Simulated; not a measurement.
# The (100) face of hcp Os (12-atom slab): surface electronic structure, part 2 of 3

How far below the vacuum do the levels of the (100) face of hcp Os (12-atom slab) lie, and where along the normal do they sit? Spin–orbit coupling is left out of the bands unless a step names it.

DFT, PBEsol, plane-wave PAW, default files, scalar-relativistic.

So far, work function, upper face (eV): step 2 (relaxing the atoms) 5.21.

## (3) Bands by layer

The main run: bands along the zone's path, each state's share in the top and middle regions, the DOS and the planar potential.

The input, input.yaml:

```yaml
crystal:
  lattice:
    - [2.7341, 0.0, 0.0]
    - [0.0, 4.3197, 0.0]
    - [0.0, 0.0, 28.628266968]
  atoms:
    - { symbol: Os, position: [1.0, 0.25, 0.7157787286] }
    - { symbol: Os, position: [0.5, 0.75, 0.6927780988] }
    - { symbol: Os, position: [0.5, 0.25, 0.6377444725] }
    - { symbol: Os, position: [1.0, 0.75, 0.610512496] }
    - { symbol: Os, position: [1.0, 0.25, 0.555138978] }
    - { symbol: Os, position: [0.5, 0.75, 0.527569489] }
    - { symbol: Os, position: [0.5, 0.25, 0.472430511] }
    - { symbol: Os, position: [1.0, 0.75, 0.444861022] }
    - { symbol: Os, position: [1.0, 0.25, 0.389487504] }
    - { symbol: Os, position: [0.5, 0.75, 0.3622555275] }
    - { symbol: Os, position: [0.5, 0.25, 0.3072219012] }
    - { symbol: Os, position: [1.0, 0.75, 0.2842212714] }
kpoints:
  mp_grid: { grid: [14, 10, 1] }
scf:
  occupations: { method: fermi_dirac, width: 0.05 }
  n_extra_bands: 11
hamiltonian:
  xc: pbesol
  pseudopotentials: { kind: paw }
output:
  forces: true
  write_potential: true
  volumetric_format: []
  efg: { contact_densities: true }
  dos:
    projected: true
    de: 0.05
    e_range: [-30, 12]
    method: { smearing: { sigma: 0.15, scheme: gaussian } }
  eigenstates:
    kpoints:
      - [0.5, 0.0, 0.0]
      - [0.45833333, 0.0, 0.0]
      - [0.41666667, 0.0, 0.0]
      - [0.375, 0.0, 0.0]
      - [0.33333333, 0.0, 0.0]
      - [0.29166667, 0.0, 0.0]
      # [... 28 more points ...]
      - [0.5, 0.16666667, 0.0]
      - [0.5, 0.08333333, 0.0]
    e_range: [-8.0, 4.0]
    unfold:
      supercell_matrix: [[1, 0, 0], [0, 1, 0], [0, 0, 1]]
      layers:
        axis: 3
        edges: [0.144499, 0.375871, 0.408349, 0.591651, 0.624128, 0.8555]
```

On the command line:

```sh
$ dft run input.yaml --threads 4 --pin off --max-ram 12288MiB --backend cpu --events-out ev --progress --plain --runs-dir out
```

Numbers of over 12 decimals in the logs are rounded to 6 here.

Log:

```text
[...]
Os: output.efg is read without spin–orbit coupling, which moves field gradients at and beside such atoms by some per cent and up to a factor of two; PAW files take it under magnetization.noncollinear and magnetization.spin_orbit
[...]
Crystal: 12 atoms, lattice volume = 338.114 Å³
Basis set: ecut = 420 eV, 6685 PW (Γ), exchange–correlation on 40×60×384 points (8 copies of the dense FFT grid, shifted against one another)
Bands: 107, of which v1, the nominal top of the filled ones, is band 96 counted from 1 (95 counted from 0)
Symmetry: 8 space group operations
[...]
k-points: 48 of 140
[...]
SCF iter   1: F=—  HF=-135007.214337 eV  |F-HF|=—  |Δ(HF+E_count)|=         —  Δρ=1.49e-2  dr2=1.30e1  ethr=1.77e-3  ⟨swp⟩=8.2  Hψ=25049  notcnv=0
[...]
SCF iter  10: F=-135006.995154 eV  HF=-135006.995154 eV  |F-HF|=1.41e-8  |Δ(HF+E_count)|=   2.72e-8  Δρ=9.27e-7  dr2=7.35e-9  ethr=5.21e-11  ⟨swp⟩=14.7  Hψ=42858  notcnv=0
SCF 1 converged in 10 iterations: F = -135006.995154 eV  dr2 = 7.35e-9
[...]
NSCF: frozen V_eff on 36 k-points
[...]
SCF converged after 10 iterations
Free energy (F): -135006.995154 eV
[...]
Internal energy: -135006.883277 eV  (E = F + TS)
E sigma→0 (E₀):  -135006.939216 eV
Entropy (-TS):   -0.111877 eV (-9.323 meV/atom)
Fermi energy:    10.277858 eV
[...]
--- Forces (eV/Å), atoms counted from 1 ---
  atom   1  Os     0.00000000    -0.00000000    -0.03461358
  atom   2  Os     0.00000000     0.00000000     0.07085189
  atom   3  Os     0.00000000     0.00000000    -0.02246313
  atom   4  Os     0.00000000     0.00000000    -0.01992534
  atom   5  Os    -0.00000000     0.00000000    -0.20121418
  atom   6  Os     0.00000000     0.00000000    -0.08503810
  atom   7  Os     0.00000000     0.00000000     0.08503810
  atom   8  Os    -0.00000000     0.00000000     0.20121418
  atom   9  Os     0.00000000     0.00000000     0.01992534
  atom  10  Os     0.00000000     0.00000000     0.02246313
  atom  11  Os     0.00000000     0.00000000    -0.07085189
  atom  12  Os     0.00000000    -0.00000000     0.03461358
  max |Σ_I F_I| component: 1.39e-17 eV/Å
--- PAW observables at the nuclei: V_zz in 10²¹ V/m², potentials from the cell's mean, atoms counted from 1 ---
  atom   1  Os V_zz =   +43.187829   η = 0.3818   by run symmetry: allowed
            electrostatic potential = -15451.244129 V   contact ρ = 10298627.194696 e/Å³
  atom   2  Os V_zz =   +25.643037   η = 0.4366   by run symmetry: allowed
            electrostatic potential = -15451.033432 V   contact ρ = 10298627.243251 e/Å³
  atom   3  Os V_zz =    -0.231630   η = 0.8580   by run symmetry: allowed
            electrostatic potential = -15450.888132 V   contact ρ = 10298601.357286 e/Å³
  atom   4  Os V_zz =    -6.344558   η = 0.6002   by run symmetry: allowed
            electrostatic potential = -15450.934791 V   contact ρ = 10298577.743169 e/Å³
  atom   5  Os V_zz =    -3.711184   η = 0.2741   by run symmetry: allowed
            electrostatic potential = -15451.009635 V   contact ρ = 10298589.146010 e/Å³
  atom   6  Os V_zz =    -5.017564   η = 0.1908   by run symmetry: allowed
            electrostatic potential = -15451.007375 V   contact ρ = 10298589.099468 e/Å³
  atom   7  Os V_zz =    -5.017564   η = 0.1908   by run symmetry: allowed
            electrostatic potential = -15451.007375 V   contact ρ = 10298589.099468 e/Å³
  atom   8  Os V_zz =    -3.711184   η = 0.2741   by run symmetry: allowed
            electrostatic potential = -15451.009635 V   contact ρ = 10298589.146010 e/Å³
  atom   9  Os V_zz =    -6.344558   η = 0.6002   by run symmetry: allowed
            electrostatic potential = -15450.934791 V   contact ρ = 10298577.743169 e/Å³
  atom  10  Os V_zz =    -0.231630   η = 0.8580   by run symmetry: allowed
            electrostatic potential = -15450.888132 V   contact ρ = 10298601.357286 e/Å³
  atom  11  Os V_zz =   +25.643037   η = 0.4366   by run symmetry: allowed
            electrostatic potential = -15451.033432 V   contact ρ = 10298627.243251 e/Å³
  atom  12  Os V_zz =   +43.187829   η = 0.3818   by run symmetry: allowed
            electrostatic potential = -15451.244129 V   contact ρ = 10298627.194696 e/Å³
--- Band table (eV; the first three rows and the last of 48) ---
  k-point 0: bands = [... 92 lower, 8.7617, 8.8697, 8.9814, 9.2485, 9.2655, 9.4369, 9.4699, 10.2562, ... 7 higher]
  k-point 1: bands = [... 92 lower, 8.9734, 8.9979, 9.0663, 9.4678, 9.5294, 9.6315, 9.6454, 10.2300, ... 7 higher]
  k-point 2: bands = [... 92 lower, 9.2398, 9.2986, 9.4517, 9.4848, 9.7175, 9.9116, 10.0962, 10.1965, ... 7 higher]
  k-point 47: bands = [... 92 lower, 10.5747, 10.5747, 10.9341, 10.9341, 11.0591, 11.0591, 11.9932, 11.9932, ... 7 higher]
```

Wall time 67 s (4 threads of Arm Neoverse V1, shared host); peak memory 1.8 GiB.

In the SCF lines HF is the Harris–Foulkes energy and dr2 the Hartree energy of the density residual, in eV; the loop may stop once dr2 is under the threshold and the program's other checks hold. Hψ counts applications of the Hamiltonian.

Numbers from this step:

- free energy: -135006.9952 eV
- energy at zero smearing: -135006.9392 eV
- smearing term TS: 0.1119 eV
- Fermi energy: 10.28 eV
- zero of energy: Fermi level
- share of occupied states in no projected shell: 0.0218 of the occupied states in the window
- DOS at the Fermi level: 12.98 states/eV/cell
- work function, upper face: 5.191 eV
- work function, lower face: 5.191 eV

A(k,E), total over k along the path and E. Zero: Fermi level.

Ten even steps from '_' (0.8 eV⁻¹) to '@' (13.7 eV⁻¹), each cell a mean:
```
....::--++::::::......::......--::--******++==--------::::::--::::++......
::....::====::..::........::::----**==--::........::..__..----------::..::
----::::==**++==--==--------==--++--..::::........______--::..::--::::----
..........::==--::::::::..::--====::......::....____..--::::::--==::::....
______....::------::::::--====++--==----::--::....::--====----==::..::____
....____....::======++++====++==----====------------****++++++==--....::..
::::::::..::::==**##******++++::::--++++------==**##%%**++++++==----::..::
==----------==**####%%%%@@@@**++====--==++----==++++++--==----------==++==
========++++++++**%%@@@@@@##****##++====++++========::--------::::----====
++====++++****##%%##%%%%####**##******++++**##++==--==--::::::----::----++
======++++++****======++****%%##++**######****++==++----::::::::::----====
******++==++==--====++++++====++++++++++==++**####++--::::......::--====**
======++++==------====----==----==--::::------++==--::......__::----::====
======++==--==--==--::::..::--::--------==++++------======----------++++==
::::::::--======--::..______..::::------==++##%%%%##**++++======----++--::
........::====--......______..::::--============++++**********==--++::....
::::::----------::..________::::::::::::....::::::::::::::::----======::::
::::--==========----................____..::..__....::::::....::==--==--::
####**++++++======------::::::::::::..::..__..::----------==--==------**##
####++++==--------==--::::::::::::........--++++========------======--++##
======::..____....::--------::::::----==++++==--==++++++++++++==::--======
____..::__________..::::::----------====--::::::......::--------::::::..__
```
Columns: k along the path (Å⁻¹) from 0 to 3.75 (not evenly spaced); rows upwards: E (eV) from -7.7 to 0.981.

A(k,E), top over k along the path and E. Zero: Fermi level.

Ten even steps from '_' (0.19 eV⁻¹) to '@' (3.36 eV⁻¹), each cell a mean:
```
....::--++--::--::::::::..::..++----==++++--------==**==--==++::--++::....
::::::--==++--::::::::::::::======****==::......::--....::++====++----::::
****++==++####**++++==--====**==++--::----::::--::..__..++--::------==****
::::::::::--++==--::--::::--++==--::..::::----..____..++--------====--::::
____....::::--====--::--==**==**==++++======--::::--==++==----==::::--..__
::....__..::--==++++####**======++==++++============##**++++++====::..--::
------::....::==##@@%%####**++--::==++++==----==++####**++++++==----::..--
------==------++####%%@@@@@@##++====--++++------==++**==------------==----
------==++********%%@@@@@@##****%%**++++++**++++++##----------::::----==--
======++**##**%%%%########%%######******++##%%####------::::::----::----==
====++++++++##**========++**%%**++++******++++++====--::::::::::------++==
++++++====**++--==============++============++****==--::::......----==--++
====++++**++------====--::--::--==--::::======++====::........::::----====
++**####++========::::......::::------====**++----==++++====------==####++
====------======::..________..::----------==**####**++++++++++==----++====
......::::====--..............::::::------====++++====++++++++==--==::....
::::::::--------::..________..............::==------::....::::--====--::::
::::----------==----::..................::--..__....----::....::====----::
******++++========--------::::::--------::......::----==++++++++==--==++**
****++==--::::::----::::::::::::::......::--====================------++**
::::--::..____....::--------::::::----======----------========--::::----::
______..__________....::::::--------------::::..______....::::::::::..____
```
Columns: k along the path (Å⁻¹) from 0 to 3.75 (not evenly spaced); rows upwards: E (eV) from -7.7 to 0.981.

A(k,E), middle over k along the path and E. Zero: Fermi level.

Values in eV⁻¹, 12 rows by 16 columns, each cell a mean:
```
0.74 1.63 1.44 0.88 0.86 0.96 1.04 2.26 3.04 2.29 1.59 0.73 0.72 1.03 1.59 0.75
0.60 0.75 1.85 1.31 1.41 1.27 1.84 1.81 0.71 0.59 0.42 0.40 1.03 1.19 1.29 0.65
0.35 0.64 1.40 1.64 1.24 1.43 2.30 1.44 1.19 0.93 0.69 1.46 2.17 2.20 0.88 0.38
1.06 1.12 1.56 2.61 2.87 2.98 2.14 1.80 2.43 2.12 3.05 3.92 3.21 2.56 1.86 1.16
2.81 2.52 2.51 3.39 4.58 4.58 3.28 2.67 2.10 2.28 2.11 1.76 1.99 2.00 2.04 2.96
2.63 2.61 2.97 3.31 3.46 3.64 3.63 3.29 3.62 3.33 2.29 2.21 1.74 1.76 1.90 2.24
3.15 3.19 2.31 2.21 2.55 2.70 2.58 2.67 2.23 2.55 3.29 1.83 1.08 1.19 1.75 2.87
1.36 1.62 2.16 2.14 1.73 1.39 1.75 1.82 2.14 2.94 2.77 2.07 1.98 1.93 1.85 1.57
0.87 1.27 2.16 1.65 0.83 0.69 1.47 1.95 2.35 2.32 2.62 3.35 3.26 2.80 2.60 1.06
1.93 2.42 2.36 1.98 1.05 0.84 1.03 1.01 0.67 0.64 0.89 1.40 1.24 1.55 2.31 2.25
3.95 3.02 2.47 2.18 1.96 1.52 1.22 1.03 0.81 1.97 2.64 2.05 1.87 2.06 2.23 3.33
1.86 1.54 0.66 0.87 1.51 1.73 1.51 1.97 2.62 2.11 2.11 2.34 2.70 2.41 1.83 2.04
```
Columns: k along the path (Å⁻¹) from 0 to 3.75 (not evenly spaced); rows upwards: E (eV) from -7.7 to 0.981.

Peaks of A(k,E) at the labelled points: for each region the eleven nearest the zero at most, each over 6 % of that point's highest, and the highest may be left out; weight and spread sum the levels within three half widths or 0.3 eV, so near peaks share levels. Peaks of the spectral function, the first 40 of 115 rows:

```csv
point,weight on,E (eV),A (1/eV),weight near the peak,rms spread of levels (eV)
X,total,-6.54,14.26,12,0.202
X,total,-5.62,4.289,2,0.062
X,total,-4.5,6.582,6,0.267
X,total,-3.74,8.517,9,0.269
X,total,-3.42,9.102,10,0.318
X,total,-2.72,7.9,7,0.293
X,total,-2.1,8.105,7,0.273
X,total,-1.42,4.392,3,0.264
X,total,0.04,6.352,5,0.172
X,top,-5.6,1.197,0.593,0.062
X,top,-4.52,2.409,1.882,0.176
X,top,-3.86,1.785,2.328,0.35
X,top,-3.42,2.181,2.458,0.35
X,top,-2.94,1.87,1.986,0.275
X,top,-2.14,1.942,1.396,0.232
X,top,-1.4,1.699,0.969,0.15
X,top,0.04,2.684,1.965,0.136
X,middle,-7.02,3.745,4.246,0.264
X,middle,-6.5,5.267,4.77,0.233
X,middle,-5.64,1.556,0.717,0.062
X,middle,-4.32,1.587,2.314,0.362
X,middle,-3.72,3.814,3.431,0.22
X,middle,-3.46,3.351,3.387,0.218
X,middle,-2.68,3.962,3.023,0.255
X,middle,-2.06,3.365,2.113,0.089
X,middle,0.4,0.994,0.749,0.221
Γ,total,-7.24,6.202,6,0.242
Γ,total,-6.46,5.839,5,0.301
Γ,total,-5.08,2.389,1,0
Γ,total,-3.6,8.371,10,0.36
Γ,total,-3,10.25,12,0.352
Γ,total,-2.4,14.47,16,0.299
Γ,total,-1.92,12.82,16,0.328
Γ,total,-1,7.264,7,0.258
Γ,total,0.04,5.733,4,0.173
Γ,top,-7.26,1.453,1.318,0.217
Γ,top,-6.46,1.581,1.328,0.287
Γ,top,-5.08,0.642,0.287,0
Γ,top,-3.58,1.833,2.128,0.34
Γ,top,-3,2.189,2.704,0.358
```

The DOS has structure finer than the step of the table below, so its rows give means over 0.5 eV, whole bins alone (the curve runs from -12.7 to 0.725 eV). Peaks (eV: height): total -5.58: 12.7, -4.38: 15.5, -2.67: 17.2, 0.03: 13.1; Os 5d -5.58: 11.3, -4.38: 14.2, -2.67: 15.9, 0.03: 11.9; Os 6s -7.47: 3.01, -4.38: 0.915, -1.88: 0.976; Os 6p* -1.88: 0.685, -1.38: 0.644, -0.78: 0.520, 0.03: 0.600.

* holds the states left over by the projection beside any projected weight of its own. DOS against E, zero at the Fermi level; means over each step; values in states/eV/cell:

```csv
E (eV),total,Os 5d,Os 6s,Os 6p*
-11.5,2.0e-5,0,2.0e-5,0
-11.0,0.0738,1.4e-4,0.0732,4.6e-4
-10.5,0.343,0.00177,0.338,0.00351
-10.0,0.635,0.00988,0.615,0.0102
-9.5,0.798,0.0272,0.754,0.0168
-9.0,1.17,0.0832,1.05,0.0284
-8.5,1.55,0.202,1.30,0.0405
-8.0,2.98,1.08,1.83,0.0612
-7.5,7.92,5.03,2.79,0.102
-7.0,10.2,7.71,2.40,0.130
-6.5,12.0,10.3,1.57,0.157
-6.0,9.68,8.44,1.08,0.166
-5.5,11.2,10.1,0.944,0.233
-5.0,11.1,10.2,0.649,0.262
-4.5,13.7,12.6,0.809,0.336
-4.0,10.7,9.92,0.565,0.260
-3.5,15.3,14.3,0.640,0.354
-3.0,16.6,15.3,0.871,0.423
-2.5,16.3,14.8,0.904,0.526
-2.0,14.8,13.1,0.956,0.666
-1.5,12.1,10.7,0.831,0.597
-1.0,9.61,8.54,0.596,0.476
-0.5,7.97,7.12,0.474,0.376
0.0,11.3,10.3,0.563,0.525
```

Sums over each group's atoms; a table of it gives point samples, which can step over narrow peaks. The DOS of the group by E, zero at the Fermi level; 7 of 10 lines; values in states/eV:

```csv
E (eV),other layers: Os 5d,middle: Os 5d,layer 1: Os 5d,layer 2: Os 5d,layer 3: Os 5d,other layers: Os 6s,middle: Os 6s
-11.5,0,0,0,0,0,0,0
-11.0,3.6e-5,1.3e-5,6.7e-6,8.2e-6,8.6e-6,0.0141,0.0237
-10.5,6.1e-4,2.6e-4,1.4e-4,1.5e-4,1.4e-4,0.0993,0.162
-10.0,0.00428,0.00247,5.8e-4,8.4e-4,8.9e-4,0.273,0.188
-9.5,0.00959,0.00930,0.00177,0.00202,0.00184,0.316,0.256
-9.0,0.0313,0.0342,0.00503,0.00731,0.00576,0.467,0.375
-8.5,0.0755,0.0794,0.0102,0.0127,0.0157,0.516,0.483
-8.0,0.287,0.377,0.0302,0.0461,0.0619,0.664,0.694
-7.5,2.07,2.03,0.186,0.257,0.536,1.18,1.03
-7.0,3.29,2.84,0.295,0.413,0.920,1.05,0.809
-6.5,4.52,3.47,0.528,0.797,1.23,0.650,0.492
-6.0,3.46,2.61,0.536,0.658,0.826,0.417,0.326
-5.5,4.13,4.05,0.435,0.800,1.01,0.410,0.317
-5.0,4.14,3.74,0.532,0.740,0.991,0.297,0.170
-4.5,5.37,4.12,1.28,1.34,0.868,0.354,0.235
-4.0,3.81,2.69,0.879,0.810,0.734,0.218,0.180
-3.5,5.90,5.16,0.975,1.14,1.32,0.258,0.240
-3.0,6.72,4.87,1.35,1.46,1.11,0.350,0.325
-2.5,6.18,5.00,1.51,1.30,0.820,0.359,0.291
-2.0,5.27,4.65,1.36,1.07,0.830,0.407,0.261
-1.5,4.45,3.21,1.37,0.963,0.817,0.382,0.164
-1.0,3.59,2.62,0.966,0.785,0.579,0.248,0.115
-0.5,3.11,1.93,0.716,0.687,0.540,0.201,0.0711
0.0,4.74,3.12,1.56,1.03,0.865,0.269,0.0938
0.5,3.72,2.07,0.946,0.921,0.749,0.240,0.0763
```

[end of part 2 of 3]

[Logs are printed without paths, hosts, clocks, repeated set-up lines and the standing remarks that a program may print on its own settings, such as how far it seeks lower states.]

[Hosts, paths, dates, database ids (printed as entryN), source tags and the programs' standing remarks are cut or masked in the printed files.]

[Maps of the electrostatic potential energy from the program leave out the sawtooth potential of an applied field or a dipole correction, so their vacuum need not be flat; work functions include it.]
